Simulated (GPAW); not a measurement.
A computed B K-edge spectrum of one site in a crystal of B and N, with its zero at a photon energy of about 189.6 eV (raw 195.1 eV, less 5.6 eV of added terms; LDA puts this hole about 2 eV below PBE, itself good to a few eV). Method: GPAW, LDA, full core hole (charged cell) in a small cell, dipole transitions, broadening that rises with energy.

Energy from the lowest empty level; intensity scaled to a mean of 1 over the first 20 eV:

```tsv
E (eV)	intensity
-2.00	0.00
-1.25	0.00
-0.50	0.02
0.25	0.33
1.00	1.67
1.75	2.76
2.50	1.95
3.25	3.09
4.00	3.47
4.75	1.75
5.50	1.31
6.25	1.11
7.00	0.76
7.75	0.62
8.50	0.60
9.25	0.70
10.00	0.76
10.75	0.62
11.50	0.43
12.25	0.33
13.00	0.25
13.75	0.23
14.50	0.28
15.25	0.33
16.00	0.33
16.75	0.31
17.50	0.36
18.25	0.52
19.00	0.81
19.75	1.12
20.50	1.26
21.25	1.12
```

Q: Which coordination does this site have?

A K edge sees empty p states; a tetrahedral site has σ* states alone, so there is no π* peak. It is atom 2 of BN (Qingsongite, F-43m), with 4 N at 1.57 Å (tetrahedral, site symmetry -43m). Its main maxima below 21 eV lie at 1.6 eV (2.85), 3.7 eV (3.76), 9.9 eV (0.77) and 20.5 eV (1.26). A near-edge spectrum doesn't fix the structure by itself; it is matched against candidates. The holes are only 5.1 Å apart, so the shape is probably not converged with cell size; no larger cell was run here. The mesh is coarse (0.25 Å⁻¹ between points), so small maxima may be mesh ripples. Lifetime broadening is put in by hand, and intensities beyond about 20 eV depend on it and on the partial waves. The structure is a published determination, not relaxed.

What the underlying runs cost (GPAW, LDA, BN, cutoff 500 eV), all on 1 thread of Arm Neoverse N1, shared host:

| run | atoms | k-mesh | spectrum's k-mesh | empty bands | core hole | wall time |
| --- | --- | --- | --- | --- | --- | --- |
| SCF | 2 | 12×12×12 | – | – | – | 11 s |
| core-level spectrum | 16 | 4×4×4 | 6×6×6 | 59 | FCH | 4 min |

[Banner, clock and machine lines of the logs are left out without a mark of their own.]

[Logs are printed without paths, hosts, clocks, repeated set-up lines and the standing remarks that a program may print on its own settings, such as how far it seeks lower states.]

[Hosts, paths, dates, database ids (printed as entryN), source tags and the programs' standing remarks are cut or masked in the printed files.]

[Lists of maxima count a maximum above −3 eV only where it reaches 4 % of the highest in the window and stands out from its surroundings by 2 % of it (1.5 % where it reaches 55 %); shoulders and weaker maxima are passed over, and of the rest the first, up to two pre-edge ones and the few strongest are named.]
